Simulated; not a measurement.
# H_i (bond centre, by O) in SrO (Fm-3m), charge +1, part 2 of 2

How does the lattice of SrO (Fm-3m) respond to H_i (bond centre, by O) at charge +1, and which states lie at the filling edge? The model is a cell of 54 host atoms with 1 H put in.

Plane-wave PAW DFT, r2SCAN and PBEsol; relaxation and single points of a defect supercell at fixed charge in a uniform background.

So far. Step 2 (Relaxing the atoms, r2SCAN): Among the atoms that came to bonding distance: O52–H55 0.96 Å (from 1.29).

## 3. Single point

Level of this step: plane-wave PAW DFT, r2SCAN; single point of a charged defect supercell on the structure relaxed with r2SCAN; PAW set soft_1.

The relaxed structure is kept and the sampling changed to a 2×2×2 shifted mesh. This run also reports how far each state near the gap is spread.

The sampling is now a 2×2×2 shifted mesh.

qp1.point/input.yaml reads:

```yaml
crystal:
  checkpoint: "../qp1.relax.run"
  host: checkpoint
total_charge: 1
basis:
  ecutwfc: 500
  xc_grid: 2
hamiltonian:
  xc: r2scan
  pseudopotentials: { kind: paw, paw: { folder: soft_1 } }
kpoints:
  mp_grid: { grid: [2, 2, 2], shift: [0.5, 0.5, 0.5] }
scf:
  occupations: { method: fermi_dirac, width: 0.01 }
  max_iter: 60
output:
  forces: true
  eigenvalues: true
  charged_corrections:
    epsilon: 3.86
    static_epsilon: 21.43
    defect_position: [0.583333, 0.583333, 0.416667]
  eigenstates: { localisation: true }
  populations: true
  band_densities: [{ bands: [v1, v1] }, { bands: [c1, c1] }]
  write_density: true
  write_potential: true
  volumetric_format: npy
checkpoint:
  read: "../qp1.relax.run"
  write: "../qp1.point.run"
  compress: false
  write_wavefunctions: false
  write_every: 100000
```

Run with:

```console
$ dft run input.yaml --threads 4 --pin off --max-ram 15073MiB --backend cpu --events-out ev --progress --plain --runs-dir out
```

Numbers of over 12 decimals in the logs are rounded to 6 here.

What it wrote:

```text
[...]
crystal.checkpoint: the structure is that of <dir>, a `relax` run, at its step 10: its result, under r2scan at a charge of 1 e; 55 atoms read, 0 with a starting moment; crystal.structure_sha256 for this input is
[...]
Crystal: 55 atoms, lattice volume = 927.516 Å³
Basis set: ecut = 500 eV, 23505 PW (Γ), exchange–correlation on 160×160×160 points (8 copies of the dense FFT grid, shifted against one another)
Bands: 271, of which v1, the nominal top of the filled ones, is band 216 counted from 1 (215 counted from 0)
Symmetry: 1 space group operations
[...]
k-points: 4 of 8 (time reversal used)
[...]
SCF iter   1: F=—  HF=-111455.869542 eV  |F-HF|=—  |Δ(HF+E_count)|=         —  Δρ=5.42e-4  dr2=2.90e-3  dr2_τ=1.52e-4  ethr=2.87e-7  ⟨swp⟩=12.5  Hψ=11129  notcnv=0  defer=10
eigensolver tolerance schedule calibrated: the retry pair's looser diagonalisation under-reported the residual by θ = 0.57 (0.14/decade); [...]
[...]
SCF iter   2: F=—  HF=-111455.868941 eV  |F-HF|=—  |Δ(HF+E_count)|=   6.01e-4  Δρ=2.67e-4  dr2=3.03e-4  dr2_τ=1.17e-4  ethr=2.87e-7  ⟨swp⟩=2.0  Hψ=2014  notcnv=0  defer=18
[...]
SCF iter   6: F=-111455.870661 eV  HF=-111455.870661 eV  |F-HF|=1.77e-8  |Δ(HF+E_count)|=   5.71e-8  Δρ=2.33e-6  dr2=3.74e-8  dr2_τ=6.87e-9  ethr=1.15e-11  ⟨swp⟩=17.5  Hψ=10532  notcnv=0
SCF 1 converged in 6 iterations: F = -111455.870661 eV  dr2 = 3.74e-8
[...]
SCF converged after 6 iterations
Free energy (F): -111455.870661 eV
[...]
Internal energy: -111455.870661 eV  (E = F + TS)
E sigma→0 (E₀):  -111455.870661 eV
Fermi energy:    9.523580 eV
[...]
--- Forces (eV/Å), atoms counted from 1 ---
  atom   1  Sr    -0.00127302    -0.00139477    -0.00055389
  atom   2  O     -0.00282330    -0.00343617     0.00100014
  [... 24 atoms left out ...]
  atom  27  Sr    -0.00082037    -0.00176195     0.02699154
  [... 3 atoms left out ...]
  atom  31  Sr     0.00001649     0.01725147    -0.00144788
  [... 2 atoms left out ...]
  atom  34  O      0.00031484    -0.00423147    -0.00141750
  [... 1 atom left out ...]
  atom  36  O      0.01359472    -0.00259583    -0.01233629
  [... 6 atoms left out ...]
  atom  43  Sr     0.01606192     0.00031096    -0.00189051
  [... 1 atom left out ...]
  atom  45  Sr     0.00279861    -0.02393233     0.00194030
  atom  46  O     -0.00355973     0.00037367    -0.00075536
  [... 1 atom left out ...]
  atom  48  O     -0.00387951     0.01388042    -0.01202151
  [... 3 atoms left out ...]
  atom  52  O     -0.02696012    -0.02477375     0.02313294
  [... 2 atoms left out ...]
  atom  55  H      0.01973546     0.01667752    -0.01111186
  max |Σ_I F_I| component: 4.10e-3 eV/Å
--- Charged-cell corrections in eV (Makov–Payne, q = +1.000 e, ε = 3.860 of the electrons, 21.430 with the ions) ---
[...]
E_corr1          = +0.552417  (monopole, q²α_M/2εL)
  F Makov-Payne    = n/a  (the rows are of the electrons' constant alone; dft place-levels tells what screens the charge)
[...]
--- Band table (eV) ---
[...]
[... further k-points left out ...]
--- Löwdin populations: 55 sites ---
  site symbol       q [e]
     0     Sr      8.3306
     1      O      7.3738
  [... 24 atoms left out ...]
    26     Sr      8.3087
  [... 3 atoms left out ...]
    30     Sr      8.3208
  [... 2 atoms left out ...]
    33      O      7.3726
  [... 1 atom left out ...]
    35      O      7.3648
  [... 6 atoms left out ...]
    42     Sr      8.3209
  [... 1 atom left out ...]
    44     Sr      8.3091
    45      O      7.3726
  [... 1 atom left out ...]
    47      O      7.3647
  [... 3 atoms left out ...]
    51      O      7.0346
  [... 2 atoms left out ...]
    54      H      0.7187
  spilling = 0.017899 (of n_electrons = 432.000000)
--- Band densities, each state counted as filled ---
  window                                       electrons  max residual (eV)  cut levels
  bands: [v1, v1]                               2.000000             3.2e-9           0
  bands: [c1, c1]                               2.000000             1.9e-4           0
```

Run time: 2.6 min. Hardware: 4 threads of Arm Neoverse V1, shared host; peak memory 5.7 GiB.

Under r2SCAN at a 2×2×2 shifted mesh the largest force component on this structure is 0.03 eV/Å.

From eigenstates.tsv, first k-point; energies on the run's zero. The participation number counts the atoms that a state is spread over, of 55; bands count from 0.

| spin | band | energy (eV) | occupation | participation | largest share on | share |
| --- | --- | --- | --- | --- | --- | --- |
| both | 210 | 7.404 | 2.00 | 19.1 | O4 | 0.11 |
| both | 211 | 7.413 | 2.00 | 19.1 | O26 | 0.08 |
| both | 212 | 7.423 | 2.00 | 17.8 | O28 | 0.11 |
| both | 213 | 7.428 | 2.00 | 18.3 | O28 | 0.11 |
| both | 214 | 7.498 | 2.00 | 20.1 | O4 | 0.09 |
| both | 215 | 7.500 | 2.00 | 20.6 | O4 | 0.08 |
| both | 216 | 11.713 | 0.00 | 41.7 | H55 | 0.08 |
| both | 217 | 11.821 | 0.00 | 49.5 | Sr9 | 0.03 |
| both | 218 | 11.859 | 0.00 | 49.8 | Sr5 | 0.03 |
| both | 219 | 12.172 | 0.00 | 44.7 | H55 | 0.07 |
| both | 220 | 12.302 | 0.00 | 49.2 | Sr33 | 0.03 |

Under r2SCAN at the first k-point of a 2×2×2 shifted mesh, the highest filled state is spread over 21 of 55 atoms, and the lowest empty one, 4.21 eV above it, is spread over 42 of 55 atoms.

Löwdin populations of the atoms near the centre, and their excess over far atoms of the same element, which can also hold differences between inequivalent host sites (the log counts sites from 0):

| atom | distance from the centre (Å) | electrons | excess |
| --- | --- | --- | --- |
| H55 | 1.06 | 0.719 | - |
| O52 | 1.28 | 7.035 | -0.339 |
| Sr27 | 1.48 | 8.309 | -0.022 |
| O48 | 2.81 | 7.365 | -0.008 |
| O36 | 2.81 | 7.365 | -0.008 |
| O46 | 2.89 | 7.373 | -0.001 |
| O34 | 2.89 | 7.373 | -0.001 |
| Sr43 | 2.94 | 8.321 | -0.010 |

Smooth density of the highest filled band in the ac plane at fractional y = 0.583, through the centre, with atoms of H within 0.45 Å of it.

Ten steps, logarithmic in the rise over the least value, from '_' (0.00 × 1e-2 Å⁻³) to '@' (2.30 × 1e-2 Å⁻³), each cell a mean:
```
--++**++--..______..==##%%%%##++::______..::====--::__________
__..----::..________..==++****==::__________..::::::__________
______....______________::------..______________....__________
......::..______......__..----::__..::::....____....__..::::::
==--..::--::__..--====--::--====::::======--..__..::....--==++
##**==::::::....--**####++------::::++**##**==::..::::..--**##
@@@@##++::..____::**%%@@%%**==::....==**%%%%##==::....__::++##
%%@@@@##==::____..--##@@@@%%**--..__::==**%%##**==::..____::++
++##%%##++--..______--**%%##**==..____..--++****++--..______::
..--++++==--..________::==++==--..________..--====--..________
____..::::..______________..::....____________..::..__________
..__..::..______________......__________________________......
::....::::........::....__....________________________..::----
==--::..______..::--====--..____________________________::====
****++--::______..--**##**++::..________________________..--==
**####**--::______::**%%%%##++::__________________________..--
==**##**==::..____..==**####++--..__________________________..
..--++++==::..______..--==++==--..____________________________
____..::::..____________..::::..______________________________
____..::::......::::......----..____......________________....
--::..::--::::--======--..::==--....::----::..__....____..::--
**++--..::::..--++**##**++::::::::..--++++++--..__....__..--++
##%%**==....__..==**%%@@%%**==..____::==****++--..________--++
**%%##++--..____..==##@@@@%%**--..____::==****++--..______..--
```
Columns run along a (10.9 Å), rows up along c (10.9 Å). Atoms in or near the plane, at fractional coordinates: H at (0.63, 0.44).

Smooth density of the lowest empty band in the ac plane at fractional y = 0.583, through the centre, with atoms of H within 0.45 Å of it.

Ten steps, logarithmic in the rise over the least value, from '0' (0.01 × 1e-2 Å⁻³) to '9' (2.60 × 1e-2 Å⁻³), each cell a mean:
```
2113455544211234565543113455544
4202455554420134556554202455555
5432455555443134555555532455555
5555565554445555555555555555555
3445665433334565444334456653333
2102554211221145411222124552012
1002454300121035541011002454211
1112455432222135665312222344432
2112455544321146777642123345543
4202455555430157888875302445555
5532455555543257899988642455555
5555555555555557899998865555455
4445654443334665678998765664334
2212554112210365434565432564112
2101455301221145531134311455301
2212345432122234543234432345421
2112345543211123444321012344443
3101345554320023444433222344444
4322345555443234444444444444444
4455555444455555544444566654444
3345654333334555433333457764333
2102553112221145410122114553112
2112454310110135542111102444211
2223455432111235554322123445432
```
Columns run along a (10.9 Å), rows up along c (10.9 Å). Atoms in or near the plane, at fractional coordinates: H at (0.63, 0.44).

Electrostatic potential energy in the ac plane at fractional y = 0.583, through the centre, with atoms of H within 0.45 Å of it. With pseudopotentials it is smooth inside the atoms' cores, unlike the true potential.

Ten even steps from '_' (-14 eV) to '@' (12 eV), each cell a mean:
```
@@@@@@@@@@@@@@@@@@@@@@@@@@@@@@@@@@@@@@@@@@@@@@@@@@@@@@@@@@@@@@
@@%%%%%%@@@@@@@@@@@@@@@@%%%%@@@@@@@@@@@@@@@@%%%%%%@@@@@@@@@@@@
%%##**++**##%%@@@@@@%%##******##%%@@@@@@%%%%**++++**%%%%@@@@@@
%%**==....==**%%@@@@%%##++::..--**%%@@@@@@%%++::__::++##%%@@@@
@@##++..____==##@@@@@@%%**::____::**%%@@@@@@##--____..++%%@@@@
@@@@##++::..==**%%@@@@@@%%**::..::++%%@@@@@@@@##==..::++##@@@@
%%@@@@%%**++**##@@@@@@@@@@%%##++++**%%@@@@@@@@@@%%**++**%%@@@@
%%%%@@@@@@%%%%%%@@@@@@%%@@@@@@%%%%%%@@@@@@%%%%@@@@@@%%%%%%@@@@
@@@@@@@@@@@@@@@@@@@@@@@@@@@@@@@@@@@@@@@@@@@@@@@@@@@@@@@@@@@@@@
@@@@%%%%@@@@@@@@@@@@@@@@%%@@@@@@@@@@@@@@@@@@@@@@@@@@@@@@@@@@@@
%%##**++**##%%@@@@@@%%##****##%%%%%%%%%%%%%%##******##%%@@@@@@
%%**==....==**%%@@@@%%##++----++##%%######%%##++----++##%%@@@@
@@##++..____==##@@@@@@%%**--..--++####++++####++--..::++##@@@@
@@@@##++::..==**%%@@@@@@%%**====++##%%##**##%%##**==--++##@@@@
%%@@@@%%**++**##@@@@@@%%@@%%##****##%%%%%%##%%%%%%##****%%@@@@
%%%%@@@@@@%%%%%%@@@@@@%%@@@@@@%%%%%%@@@@@@##%%@@@@@@%%%%%%@@@@
@@@@@@@@@@@@@@@@@@@@@@@@@@@@@@@@@@@@@@@@@@@@@@@@@@@@@@@@@@@@@@
@@@@%%%%@@@@@@@@@@@@@@@@%%%%@@@@@@@@@@@@@@@@%%%%%%@@@@@@@@@@@@
%%##**++**##%%@@@@@@%%##**++**##%%@@@@@@@@%%##****##%%%%@@@@@@
%%**==....==**%%@@@@%%##++::..--**%%@@@@@@%%**==::--++##@@@@@@
@@%%++..____==##@@@@@@%%**::____--**@@@@@@@@##==..__::**%%@@@@
@@@@##++::..--**%%@@@@@@%%**::..::**%%@@@@@@@@##==::::++##@@@@
%%@@@@%%**++++##%%@@@@@@@@%%##++++**%%@@@@%%@@@@%%**++**%%@@@@
@@%%@@@@@@%%%%%%@@@@@@%%@@@@@@%%%%%%@@@@@@%%%%@@@@@@%%%%%%@@@@
```
Columns run along a (10.9 Å; values clipped at the 3rd and 97th percentile), rows up along c (10.9 Å). Atoms in or near the plane, at fractional coordinates: H at (0.63, 0.44).

## 4. Levels and charges at this geometry, PBEsol

PBEsol on the same structure is run to see how far the result rests on the functional, though not on the errors that semilocal functionals share; the sampling changes too, to one point at (¼, ¼, ¼), so differences hold both changes. This run also reports how far each state near the gap is spread.

The sampling is now one point at (¼, ¼, ¼).

qp1.pbesol/input.yaml reads:

```yaml
crystal:
  checkpoint: "../qp1.relax.run"
  host: checkpoint
total_charge: 1
basis:
  ecutwfc: 420
  xc_grid: 2
hamiltonian:
  xc: pbesol
  pseudopotentials: { kind: paw, paw: { folder: soft_1 }, xc_functional: pbe }
kpoints:
  mp_grid: { grid: [1, 1, 1], shift: [0.25, 0.25, 0.25] }
scf:
  occupations: { method: fermi_dirac, width: 0.01 }
  max_iter: 60
output:
  forces: true
  eigenvalues: true
  charged_corrections:
    epsilon: 3.86
    static_epsilon: 21.43
    defect_position: [0.583333, 0.583333, 0.416667]
  eigenstates: { localisation: true }
  populations: true
  band_densities: [{ bands: [v1, v1] }, { bands: [c1, c1] }]
  write_density: true
  write_potential: true
  volumetric_format: npy
  elf: true
checkpoint:
  write: "../qp1.pbesol.run"
  compress: false
  write_wavefunctions: false
  write_every: 100000
```

What it wrote:

```text
[...]
Crystal: 55 atoms, lattice volume = 927.516 Å³
Basis set: ecut = 420 eV, 18149 PW (Γ), exchange–correlation on 150×150×150 points (8 copies of the dense FFT grid, shifted against one another)
Bands: 271, of which v1, the nominal top of the filled ones, is band 216 counted from 1 (215 counted from 0)
Symmetry: 1 space group operations
[...]
k-points: 1
[...]
SCF iter   1: F=—  HF=-109555.210595 eV  |F-HF|=—  |Δ(HF+E_count)|=         —  Δρ=9.40e-2  dr2=7.23e1  ethr=3.10e-3  ⟨swp⟩=12.0  Hψ=1645  notcnv=0  defer=19
[...]
SCF iter  10: F=-109540.058934 eV  HF=-109540.058934 eV  |F-HF|=8.93e-9  |Δ(HF+E_count)|=   2.80e-8  Δρ=1.82e-6  dr2=2.71e-8  ethr=2.31e-11  ⟨swp⟩=23.0  Hψ=3053  notcnv=0
SCF 1 converged in 10 iterations: F = -109540.058934 eV  dr2 = 2.71e-8
[...]
SCF converged after 10 iterations
Free energy (F): -109540.058934 eV
[...]
max |Σ_I F_I| component: 1.56e-6 eV/Å
[...]
E_corr1          = +0.552417  (monopole, q²α_M/2εL)
[...]
--- Band table (eV) ---
[...]
--- Löwdin populations: 55 sites ---
  site symbol       q [e]
     0     Sr      8.3579
     1      O      7.3229
  [... 24 atoms left out ...]
    26     Sr      8.3357
  [... 3 atoms left out ...]
    30     Sr      8.3478
  [... 2 atoms left out ...]
    33      O      7.3214
  [... 1 atom left out ...]
    35      O      7.3124
  [... 6 atoms left out ...]
    42     Sr      8.3478
  [... 1 atom left out ...]
    44     Sr      8.3358
    45      O      7.3214
  [... 1 atom left out ...]
    47      O      7.3123
  [... 3 atoms left out ...]
    51      O      7.0075
  [... 2 atoms left out ...]
    54      H      0.7208
  spilling = 0.019315 (of n_electrons = 432.000000)
--- Band densities, each state counted as filled ---
  window                                       electrons  max residual (eV)  cut levels
  bands: [v1, v1]                               2.000000             2.0e-9           0
  bands: [c1, c1]                               2.000000             9.2e-5           0
[key lines of the parts left out:]
Fermi energy:    9.471551 eV
```

Wall time 28 s (4 threads); peak memory 1.6 GiB.

Under PBEsol at one point at (¼, ¼, ¼) the largest force component on this structure is 0.41 eV/Å, so it isn't at rest in these settings.

Under PBEsol at one point at (¼, ¼, ¼), the highest filled state is spread over 21 of 55 atoms, and the lowest empty one, 3.62 eV above it, is spread over 41 of 55 atoms.

Smooth density of the highest filled band in the ac plane at fractional y = 0.583, through the centre, with atoms of H within 0.45 Å of it.

Values in units of 1e-2 Å⁻³, 13 rows by 16 columns, each cell a mean:
```
0.1 0.4 0.1 0.0 0.0 0.3 1.3 0.7 0.1 0.0 0.0 0.2 0.2 0.0 0.0 0.0
0.0 0.0 0.0 0.0 0.0 0.0 0.1 0.1 0.0 0.0 0.0 0.0 0.0 0.0 0.0 0.0
0.1 0.1 0.1 0.0 0.0 0.2 0.1 0.2 0.0 0.0 0.0 0.0 0.0 0.0 0.0 0.1
1.9 1.0 0.1 0.0 0.0 1.0 1.5 0.2 0.0 0.0 0.2 0.5 0.1 0.0 0.0 0.2
1.2 1.6 0.3 0.0 0.0 0.3 1.5 0.6 0.1 0.0 0.1 0.6 0.4 0.1 0.0 0.0
0.0 0.2 0.1 0.0 0.0 0.0 0.1 0.1 0.0 0.0 0.0 0.0 0.1 0.0 0.0 0.0
0.0 0.0 0.1 0.0 0.0 0.0 0.0 0.0 0.0 0.0 0.0 0.0 0.0 0.0 0.0 0.0
0.2 0.1 0.0 0.0 0.0 0.2 0.3 0.0 0.0 0.0 0.0 0.0 0.0 0.0 0.0 0.0
1.0 1.0 0.1 0.0 0.0 0.7 1.5 0.4 0.0 0.0 0.0 0.0 0.0 0.0 0.0 0.1
0.2 0.4 0.1 0.0 0.0 0.1 0.3 0.3 0.0 0.0 0.0 0.0 0.0 0.0 0.0 0.0
0.0 0.0 0.0 0.0 0.0 0.0 0.0 0.1 0.0 0.0 0.0 0.0 0.0 0.0 0.0 0.0
0.4 0.1 0.1 0.0 0.0 0.3 0.2 0.1 0.0 0.0 0.0 0.1 0.0 0.0 0.0 0.1
1.2 0.8 0.1 0.0 0.0 1.4 2.4 0.5 0.0 0.0 0.1 0.6 0.2 0.0 0.0 0.1
```
Columns run along a (10.9 Å), rows up along c (10.9 Å). Atoms in or near the plane, at fractional coordinates: H at (0.63, 0.44).

From the caveats of place-levels on the r2SCAN run of this state at a 2×2×2 shifted mesh, each cut to its opening words:

- charge +1: it parts from the run at its places by a charge that spreads by about 3.5 Å along one vector (1.5 Å or more is wide), by its potential at epsilon 3.86, taken [...]
- charge +1: its alignment with the host at atomic sites is doubtful: the cell is too small to show whether the defect's potential has decayed: take a larger one

## 5. Summary of results

```
charge                                                                     : +1
total moment                                                               : none, the run has no spin polarisation
energy gained in the first finished relaxation of this state as set up     : 6.46 eV, from the start as set up
largest displacement from the places given at the start (r2SCAN)           : 1.05 Å
neighbours of H55 (r2SCAN)                                                 : O 0.96, Sr 2.35, Sr 2.36, Sr 2.36, O 2.84, O 2.84, O 2.85 Å
highest filled state at the first k-point (r2SCAN, 2×2×2 shifted mesh)     : spread over 21 of 55 atoms
lowest empty state at the first k-point (r2SCAN, 2×2×2 shifted mesh)       : 4.21 eV above it, spread over 42 of 55 atoms
highest filled state at the first k-point (PBEsol, one point at (¼, ¼, ¼)) : spread over 21 of 55 atoms
lowest empty state at the first k-point (PBEsol, one point at (¼, ¼, ¼))   : 3.62 eV above it, spread over 41 of 55 atoms
```

What this shows: At charge +1 the cell relaxes by 6.46 eV from its start (a figure that depends in part on that start) in its first finished relaxation; after the last one (r2SCAN) atoms stand up to 1.05 Å from the places given at the start; at the first k-point (r2SCAN, 2×2×2 shifted mesh) the highest filled state is spread over 21 of 55 atoms and the lowest empty one lies 4.21 eV above it. place-levels (r2SCAN) holds charge +1 at 0 μB, and puts (+1/0) at 3.74 eV (no change of the lowest state) above the valence top, with a gap of 3.80 eV. The energy fell by 6.455 eV from the randomly displaced start; against the sites as typed, H55 ends farthest off, by 1.05 Å, once the mean shift is taken out. H55 ends 1.06 Å from where it was put, so the defect's name tells the start alone. Against a neutral run at the same places, place-levels reads the difference in charge as wide (3.45 Å where it is widest against the cell, wide from 1.55 Å); the carrier so read can be that of either run. What this leaves open (r2SCAN results): r2SCAN makes the gap too small and tends to spread out bound carriers.

[Logs are printed without paths, hosts, clocks, repeated set-up lines and the standing remarks that a program may print on its own settings, such as how far it seeks lower states.]

[Hosts, paths, dates, database ids (printed as entryN), source tags and the programs' standing remarks are cut or masked in the printed files.]

[A defect's name tells the site on which it was built; relaxed atoms can leave that site.]

[For some hosts the program warned that the k-mesh of the response run may be too coarse for force constants and the static dielectric constant; such warnings are not shown here.]
